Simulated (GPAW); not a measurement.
# Se K ELNES/XANES of Cu2Se (Fm-3m) from DFT

Aim: the near-edge shape at the Se K edge of Cu2Se (Fm-3m), and what the core hole does to it.

Calculated with GPAW 26.7.0; X-ray absorption from dipole matrix elements to empty bands, plane-wave PAW LDA.

**1. The starting structure**

The structure is cubic, space group Fm-3m (No. 225). Conventional cell: a = 5.802 Å, b = 5.802 Å, c = 5.802 Å, α = 90.00°, β = 90.00°, γ = 90.00°. Nearest to Se lie 8 Cu at 2.51 Å. Cu has 4 Se at 2.51 Å nearest. Farther neighbours and most contacts between anions are not listed.

**2. The field without a hole**

The ground state comes first: it tells whether the system has a gap, which decides how the excited electron is treated.

scf.py reads:

```python
import numpy as np
from ase import Atoms
from ase.parallel import parprint, paropen
from gpaw import GPAW, PW, FermiDirac, Mixer, MixerDif, setup_paths
from gpaw.test import gen
setup_paths.insert(0, '.')
gen('Se', name='nch1s', xcname='LDA', corehole=(1, 0, 0), write_xml=True)
from gpaw.mpi import world
world.barrier()

atoms = Atoms('SeCu2',
    cell=[[0, 2.901009, 2.901009],
     [2.901009, 0, 2.901009],
     [2.901009, 2.901009, 0]],
    scaled_positions=[[0, 0, 0],
     [0.25, 0.25, 0.25],
     [0.75, 0.75, 0.75]],
    pbc=True)
atoms.calc = calc = GPAW(legacy_gpaw=True, mode=PW(430, force_complex_dtype=True), xc='LDA', setups={0: 'nch1s'},
    kpts={'size': (7, 7, 7), 'gamma': True}, occupations=FermiDirac(0.05),
    charge=0, mixer=Mixer(0.1, 5, 50), maxiter=150,
    convergence={'density': 0.0001, 'eigenstates': 1e-6}, txt='scf.txt')
energy = atoms.get_potential_energy() + calc.get_reference_energy()
ef = calc.get_fermi_level()
out = dict(energy=energy, fermi=ef, forces=atoms.get_forces().tolist())
parprint(f'all-electron energy {energy:.4f} eV, Fermi level {ef:.4f} eV')
ev = np.array([[calc.get_eigenvalues(k, s) for k in range(len(calc.get_ibz_k_points()))] for s in range(calc.get_number_of_spins())])
out['homo'], out['lumo'], out['counts'] = ev[ev < ef].max(), ev[ev > ef].min(), sorted(set((ev < ef).sum((0, 2)).tolist()))
out['filled'] = (ev[:, 0] < ef).sum(1).tolist()
import json
with paropen('out.json', 'w') as f:
    json.dump(out, f)
```

Command:

```
$ OMP_NUM_THREADS=1 mpirun -n 4 gpaw python scf.py
```

Numbers of over 12 decimals in the logs are rounded to 6 here.

What it wrote:

```text
Input parameters:
  convergence: {density: 0.0001,
                eigenstates: 1e-06}
  kpts: {gamma: True,
         size: (7, 7, 7)}
  maxiter: 150
  mixer: {backend: pulay,
          beta: 0.1,
          method: separate,
          nmaxold: 5,
          weight: 50}
  mode: {ecut: 430.0,
         force_complex_dtype: True,
         name: pw}
  occupations: {fixmagmom: False,
                name: fermi-dirac,
                width: 0.05}
  setups: {0: nch1s}

Initialize ...

[... PAW data sets ...]

Reference energy: -155919.367729  # eV

Spin-paired calculation

[... convergence settings ...]
Symmetries present (total): 48
  [... symmetry matrices ...]

343 k-points: 7 x 7 x 7 Monkhorst-Pack grid
20 k-points in the irreducible part of the Brillouin zone
       k-points in crystal coordinates                weights
   0:     0.00000000    0.00000000    0.00000000          1/343
   1:     0.14285714    0.14285714    0.00000000          6/343
   2:     0.14285714    0.14285714    0.14285714          8/343
   3:     0.28571429    0.14285714    0.14285714         12/343
   4:     0.28571429    0.28571429    0.00000000          6/343
   5:     0.28571429    0.28571429    0.14285714         24/343
   6:     0.28571429    0.28571429    0.28571429          8/343
   7:     0.42857143   -0.28571429   -0.28571429         12/343
   8:     0.42857143    0.28571429   -0.42857143         48/343
   9:     0.42857143    0.28571429   -0.28571429         24/343
          ...
  19:     0.42857143    0.42857143    0.42857143          8/343

Wave functions: Plane wave expansion
  Cutoff energy: 430.000 eV
  Number of coefficients (min, max): 965, 999
  Pulay-stress correction: 0.000000 eV/Ang^3 (de/decut=0.000000)
  Using FFTW library
  Wavefunction extrapolation:
    Improved wavefunction reuse through dual PAW basis

Occupation numbers: Fermi-Dirac:
  width: 0.0500  # eV

Eigensolver
   Davidson(niter=2)

Densities:
  Coarse grid: 20*20*20 grid
  Fine grid: 40*40*40 grid
  Total Charge: 0.000000

Density mixing:
  Method: separate
  Backend: pulay
  Linear mixing parameter: 0.1
  old densities: 5
  Width of damping distribution: 1.1
  Damping of long wavelength oscillations: 50

[... Hamiltonian set-up ...]
Number of atoms: 3
Number of atomic orbitals: 22
Number of bands in calculation: 21
Number of valence electrons: 28
Bands to converge: occupied

... initialized

Initializing position-dependent things.

Density initialized from atomic densities
Creating initial wave functions:
  21 bands from LCAO basis set

                     Cu

            Cu

       Se

Atomic positions and initial magnetic moments

Positions:
   0 Se     0.000000    0.000000    0.000000    ( 0.0000,  0.0000,  0.0000)
   1 Cu     1.450505    1.450505    1.450505    ( 0.0000,  0.0000,  0.0000)
   2 Cu     4.351514    4.351514    4.351514    ( 0.0000,  0.0000,  0.0000)

Unit cell:
           periodic     x           y           z      points  spacing
  1. axis:    yes    0.000000    2.901009    2.901009    20     0.1675
  2. axis:    yes    2.901009    0.000000    2.901009    20     0.1675
  3. axis:    yes    2.901009    2.901009    0.000000    20     0.1675

  Lengths:   4.102646   4.102646   4.102646
  Angles:   60.000000  60.000000  60.000000

Effective grid spacing dv^(1/3) = 0.1828

iter:   1   -14.163542
iter:   2   -13.480680   -1.47  -1.38
iter:   3   -13.201589   -1.20  -1.53
iter:   4   -13.230610   -1.94  -1.73
iter:   5   -13.167572   -2.48  -1.77
iter:   6   -13.171856   -1.99  -2.30
iter:   7   -13.155344   -3.22  -2.35
iter:   8   -13.153207   -3.39  -2.79
iter:   9   -13.153224c  -5.09  -3.55
iter:  10   -13.153281c  -5.35  -3.68
iter:  11   -13.153234c  -5.61  -3.83
iter:  12   -13.153237c  -7.46c -4.55c

Converged after 12 iterations.

Dipole moment: (0.000000, 0.000000, 0.000000) |e|*Ang

Energy contributions relative to reference atoms: (reference = -155919.367729)

Kinetic:         -5.069989
Potential:       +2.713491
External:        +0.000000
XC:             -10.916390
Entropy (-ST):   -0.004021
Local:           +0.121661
SIC:             +0.000000
--------------------------
Free energy:    -13.155247
Extrapolated:   -13.153237

Showing only first 2 kpts
 Kpt  Band  Eigenvalues  Occupancy
  0    12      7.15679    0.34894
  0    13      7.15679    0.34894
  0    14      7.15679    0.34894
  0    15     10.21505    0.00000

  1    12      6.55355    1.99995
  1    13      6.55355    1.99995
  1    14      7.95839    0.00000
  1    15      9.46583    0.00000

Fermi level: 7.07908

No gap
No difference between direct/indirect transitions

Forces in eV/Ang:
  0 Se    0.00000   -0.00000    0.00000
  1 Cu    0.00000   -0.00000    0.00000
  2 Cu    0.00000    0.00000   -0.00000
Scalar-relativistic atomic LDA calculation for Se (Selenium, Z=34)
Core hole in 1s state (1s occupation: 2.0)
600 radial gridpoints.
|------------------------------------------------|
|------------------------------------------------|
[... the atom generator's iteration count ...]

Energy contributions:
-------------------------
Kinetic:    +2473.673807
XC:           -84.568572
Potential:  -4815.191637
-------------------------
Total:      -2426.086403

state      eigenvalue         ekin         rmax
-----------------------------------------------
1s^2.0 :  -458.454063   585.610500        0.029
2s^2.0 :   -58.944272   113.958427        0.165
2p^6.0 :   -51.926385   111.024402        0.132
3s^2.0 :    -7.811225    26.858720        0.503
3p^6.0 :    -5.612216    24.321149        0.500
3d^10.0:    -1.962010    19.216000        0.451
4s^2.0 :    -0.642093     3.714776        1.502
4p^4.0 :    -0.244602     2.288913        1.798
-----------------------------------------------
(units: Bohr and Hartree)

Generating PAW setup
Kinetic energy of the core from tauc = 2487.595922257786
Cutoffs:
rc(s)=1.600
rc(p)=1.900
rc(d)=1.600
rc(vbar)=1.440
rc(comp)=1.600
rc(nct)=1.900

Kinetic energy of the core states: 2457.088603
Charge: 0.0
Core electrons: 28.0
Valence electrons: 6.0
Pseudo-core charge: 1.089569
Shape function alpha=3.906
Pseudo-electron charge 7.390631
state    eigenvalue         norm
--------------------------------
4s(2) :    -0.642093     1.095786
*s    :     0.357907
4p(4) :    -0.244602     1.027373
*p    :     0.755398
*d    :     0.000000
--------------------------------

Diagonalizing with gridspacing h=0.050

state   all-electron     PAW
-------------------------------
4s:      -0.642093    -0.642657
4p:      -0.244602    -0.244988
*d:                    0.040490
*f:                    0.073581
-------------------------------
all-electron energy -155932.5210 eV, Fermi level 7.0791 eV
```

The job ended after 4.6 s (4 MPI ranks of Intel Xeon 6975P-C (Granite Rapids), shared host; peak memory 0.18 GiB).

The mesh shows no gap, so the system is treated as a metal and the core electron is put at the Fermi level (neutral cell).

**3. Spectrum without a core hole, Se atom 1**

This cheap baseline ignores the attraction of the hole: it shows the absorber's empty states as they are in the ground state. The data set with a hole of occupation 0 only carries the core orbital.

The absorber has 8 Cu at 2.51 Å (cubic, site symmetry m-3m).

xas.py reads:

```python
import numpy as np
from ase import Atoms
from ase.parallel import parprint, paropen
from gpaw import GPAW, PW, FermiDirac, Mixer, MixerDif, setup_paths
from gpaw.test import gen
setup_paths.insert(0, '.')
gen('Se', name='nch1s', xcname='LDA', corehole=(1, 0, 0), write_xml=True)
from gpaw.mpi import world
world.barrier()

atoms = Atoms('SeCu2',
    cell=[[0, 2.901009, 2.901009],
     [2.901009, 0, 2.901009],
     [2.901009, 2.901009, 0]],
    scaled_positions=[[0, 0, 0],
     [0.25, 0.25, 0.25],
     [0.75, 0.75, 0.75]],
    pbc=True)
atoms.calc = calc = GPAW(legacy_gpaw=True, mode=PW(430, force_complex_dtype=True), xc='LDA', setups={0: 'nch1s'},
    kpts={'size': (10, 10, 10), 'gamma': True}, occupations=FermiDirac(0.1),
    charge=0, mixer=Mixer(0.1, 5, 50), maxiter=150,
    convergence={'density': 0.0001, 'eigenstates': 1e-6}, txt='scf.txt')
energy = atoms.get_potential_energy() + calc.get_reference_energy()
ef = calc.get_fermi_level()
out = dict(energy=energy, fermi=ef, forces=atoms.get_forces().tolist())
parprint(f'all-electron energy {energy:.4f} eV, Fermi level {ef:.4f} eV')
ev = np.array([[calc.get_eigenvalues(k, s) for k in range(len(calc.get_ibz_k_points()))] for s in range(calc.get_number_of_spins())])
out['homo'], out['lumo'], out['counts'] = ev[ev < ef].max(), ev[ev > ef].min(), sorted(set((ev < ef).sum((0, 2)).tolist()))
out['filled'] = (ev[:, 0] < ef).sum(1).tolist()

from ase.units import Ha
from gpaw.xas import dipole_matrix_elements
nb = int(calc.get_number_of_electrons() / 2) + 32
top = nb
nscf = calc.fixed_density(kpts={'size': (8, 8, 8), 'gamma': True},
    convergence={'eigenstates': 1.0}, txt='nscf.txt')
nscf.diagonalize_full_hamiltonian(nbands=nb)
cell = atoms.cell.array
ops = [cell.T @ U.T @ np.linalg.inv(cell.T) for U in nscf.wfs.kd.symmetry.op_scc]
E = np.arange(-25, 34, 0.1)
fwhm = np.interp(E, [4, 25], [2.33, 3.5])
Y, X, zero, highest = 0, 0, 1e9, 1e9
for spin in range(nscf.get_number_of_spins()):
    wfs = nscf.wfs
    mine = wfs.bd.get_slice()  # this rank's bands
    A = dipole_matrix_elements(wfs.setups[0])
    eps = np.zeros((wfs.kd.nibzkpts, nb))
    d = np.zeros((3, A.shape[1], wfs.kd.nibzkpts, nb), complex)
    for kpt in wfs.kpt_u:
        if kpt.s == spin and 0 in kpt.P_ani:
            eps[kpt.k, mine] = kpt.eps_n * Ha
            d[:, :, kpt.k, mine] = (kpt.weight * wfs.nspins / 2) ** 0.5 * np.inner(A, kpt.P_ani[0])
    world.sum(eps)
    world.sum(d)
    T = np.einsum('amkn,bmkn->abkn', d, d.conj()).real
    T = sum(np.einsum('ai,ijkn,bj->abkn', R, T, R) for R in ops) / len(ops)
    empty = eps > ef
    zero, highest = min(zero, eps[empty].min()), min(highest, eps[:, top - 1].min())
    lines = [(eps, T, empty)] if spin == 0 else lines + [(eps, T, empty)]
for eps, T, empty in lines:
    f = np.einsum('aakn->akn', T).reshape(3, -1)
    x = eps.ravel() - zero
    w = np.interp(x, E, fwhm) / 2.35482
    g = np.exp(-0.5 * ((E[:, None] - x) / w) ** 2) / (w * (2 * np.pi) ** 0.5)
    Y = Y + (f * empty.ravel()) @ g.T
    X = X + (f * ~empty.ravel()) @ g.T
out.update(E=E.round(2).tolist(), xas=Y.tolist(), xes=X.tolist(), zero=zero, valid=highest - zero, nk=len(eps), nb=nb)
for i in range(0, len(E), 10):
    parprint(f'{E[i]:7.2f}', *(f'{v:10.3e}' for v in Y[:, i]))
import json
with paropen('out.json', 'w') as f:
    json.dump(out, f)
```

Command:

```
$ OMP_NUM_THREADS=1 mpirun -n 4 gpaw python xas.py
```

What it wrote:

```text
Input parameters:
  convergence: {density: 0.0001,
                eigenstates: 1e-06}
  kpts: {gamma: True,
         size: (10, 10, 10)}
  maxiter: 150
  mixer: {backend: pulay,
          beta: 0.1,
          method: separate,
          nmaxold: 5,
          weight: 50}
  mode: {ecut: 430.0,
         force_complex_dtype: True,
         name: pw}
  occupations: {fixmagmom: False,
                name: fermi-dirac,
[...]
*p    :     0.755398
*d    :     0.000000
--------------------------------

Diagonalizing with gridspacing h=0.050

state   all-electron     PAW
-------------------------------
4s:      -0.642093    -0.642657
4p:      -0.244602    -0.244988
*d:                    0.040490
*f:                    0.073581
-------------------------------
all-electron energy -155932.5329 eV, Fermi level 7.1075 eV
[...]
32.00  9.301e-08  9.301e-08  9.301e-08
  33.00  9.541e-08  9.541e-08  9.541e-08
[key lines of the parts left out:]
Converged after 12 iterations.
Dipole moment: (-0.000000, -0.000000, -0.000000) |e|*Ang
Free energy:    -13.170735
Fermi level: 7.10746
```

Run time: 17 s. Hardware: 4 MPI ranks; peak memory 0.31 GiB.

The Se K spectrum, Se atom 1, no core hole (energy from the lowest empty level; intensity scaled to a mean of 1 over the first 20 eV):

```
E (eV)  intensity
  -2.0       0.01
  -1.5       0.02
  -1.0       0.06
  -0.5       0.13
   0.0       0.24
   0.5       0.38
   1.0       0.51
   1.5       0.62
   2.0       0.72
   2.5       0.85
   3.0       1.06
   3.5       1.34
   4.0       1.61
   4.5       1.77
   5.0       1.82
   5.5       1.80
   6.0       1.76
   6.5       1.68
   7.0       1.57
   7.5       1.45
   8.0       1.31
   8.5       1.15
   9.0       1.00
   9.5       0.86
  10.0       0.75
  10.5       0.66
  11.0       0.62
  11.5       0.65
  12.0       0.73
  12.5       0.83
  13.0       0.93
  13.5       0.98
  14.0       0.99
  14.5       0.97
  15.0       0.94
  15.5       0.92
  16.0       0.89
  16.5       0.85
  17.0       0.80
  17.5       0.75
  18.0       0.70
  18.5       0.68
  19.0       0.68
  19.5       0.70
  20.0       0.72
  20.5       0.74
  21.0       0.74
  21.5       0.74
  22.0       0.75
  22.5       0.75
  23.0       0.77
  23.5       0.80
  24.0       0.83
  24.5       0.85
  25.0       0.85
  25.5       0.83
  26.0       0.78
  26.5       0.72
  27.0       0.66
  27.5       0.63
  28.0       0.62
  28.5       0.64
  29.0       0.69
  29.5       0.74
  30.0       0.79
  30.5       0.82
  31.0       0.83
  31.5       0.83
  32.0       0.82
```

Main maxima below 30 eV (height): 5.0 eV (1.82), 13.8 eV (0.99) and 24.8 eV (0.85). A K edge sees empty p states on the absorber.

The same matrix elements for filled bands give the Se K emission of Se atom 1 (ground-state approximation; energy from the lowest empty level, largest value 1):

```
E (eV)  emission
-24.00      0.00
-23.25      0.00
-22.50      0.00
-21.75      0.00
-21.00      0.00
-20.25      0.00
-19.50      0.00
-18.75      0.00
-18.00      0.00
-17.25      0.00
-16.50      0.00
-15.75      0.00
-15.00      0.00
-14.25      0.00
-13.50      0.00
-12.75      0.00
-12.00      0.00
-11.25      0.00
-10.50      0.00
 -9.75      0.01
 -9.00      0.04
 -8.25      0.16
 -7.50      0.40
 -6.75      0.70
 -6.00      0.95
 -5.25      0.96
 -4.50      0.66
 -3.75      0.31
 -3.00      0.19
 -2.25      0.25
 -1.50      0.35
 -0.75      0.33
  0.00      0.21
  0.75      0.09
  1.50      0.02
  2.25      0.00
  3.00      0.00
```

Emission maxima: -5.6 eV (1.00) and -1.2 eV (0.36).

**4. Reference energy of the supercell**

The photon energy needs a difference of total energies, so the cell and mesh of the coming hole run are first run without a hole.

scf.py: that of step 2 with these lines changed.

```diff
@@ -10,12 +10,21 @@
 
-atoms = Atoms('SeCu2',
-    cell=[[0, 2.901009, 2.901009],
-     [2.901009, 0, 2.901009],
-     [2.901009, 2.901009, 0]],
+atoms = Atoms('Se4Cu8',
+    cell=[[0, -5.802018, 0],
+     [-5.802018, 0, 0],
+     [0, 0, -5.802018]],
     scaled_positions=[[0, 0, 0],
+     [0.5, 0, 0.5],
+     [0, 0.5, 0.5],
+     [0.5, 0.5, 0],
+     [0.75, 0.75, 0.75],
+     [0.25, 0.75, 0.25],
+     [0.75, 0.25, 0.25],
+     [0.25, 0.25, 0.75],
      [0.25, 0.25, 0.25],
-     [0.75, 0.75, 0.75]],
+     [0.75, 0.25, 0.75],
+     [0.25, 0.75, 0.75],
+     [0.75, 0.75, 0.25]],
     pbc=True)
 atoms.calc = calc = GPAW(legacy_gpaw=True, mode=PW(430, force_complex_dtype=True), xc='LDA', setups={0: 'nch1s'},
-    kpts={'size': (7, 7, 7), 'gamma': True}, occupations=FermiDirac(0.05),
+    kpts={'size': (4, 4, 4), 'gamma': True}, occupations=FermiDirac(0.1),
     charge=0, mixer=Mixer(0.1, 5, 50), maxiter=150,
```

Command:

```
$ OMP_NUM_THREADS=1 mpirun -n 4 gpaw python scf.py
```

What it wrote:

```text
Input parameters:
  convergence: {density: 0.0001,
                eigenstates: 1e-06}
  kpts: {gamma: True,
         size: (4, 4, 4)}
  maxiter: 150
  mixer: {backend: pulay,
          beta: 0.1,
          method: separate,
          nmaxold: 5,
          weight: 50}
  mode: {ecut: 430.0,
         force_complex_dtype: True,
         name: pw}
  occupations: {fixmagmom: False,
                name: fermi-dirac,
[...]
4s(2) :    -0.642093     1.095786
*s    :     0.357907
4p(4) :    -0.244602     1.027373
*p    :     0.755398
*d    :     0.000000
--------------------------------

Diagonalizing with gridspacing h=0.050

state   all-electron     PAW
-------------------------------
4s:      -0.642093    -0.642657
4p:      -0.244602    -0.244988
*d:                    0.040490
*f:                    0.073581
-------------------------------
all-electron energy -623730.1136 eV, Fermi level 7.0872 eV
[key lines of the parts left out:]
Converged after 14 iterations.
Dipole moment: (-0.000000, 0.000000, -0.000000) |e|*Ang
Free energy:    -52.669156
Fermi level: 7.08723
```

It took 15 s on 4 MPI ranks; peak memory 0.23 GiB; 59 s of CPU time.

Reference energy: -623730.114 eV with the cores included.

[end of part 1 of 3]

[Banner, clock and machine lines of the logs are left out without a mark of their own.]

[Logs are printed without paths, hosts, clocks, repeated set-up lines and the standing remarks that a program may print on its own settings, such as how far it seeks lower states.]

[Hosts, paths, dates, database ids (printed as entryN), source tags and the programs' standing remarks are cut or masked in the printed files.]

[Lists of maxima count a maximum above −3 eV only where it reaches 4 % of the highest in the window and stands out from its surroundings by 2 % of it (1.5 % where it reaches 55 %); shoulders and weaker maxima are passed over, and of the rest the first, up to two pre-edge ones and the few strongest are named.]
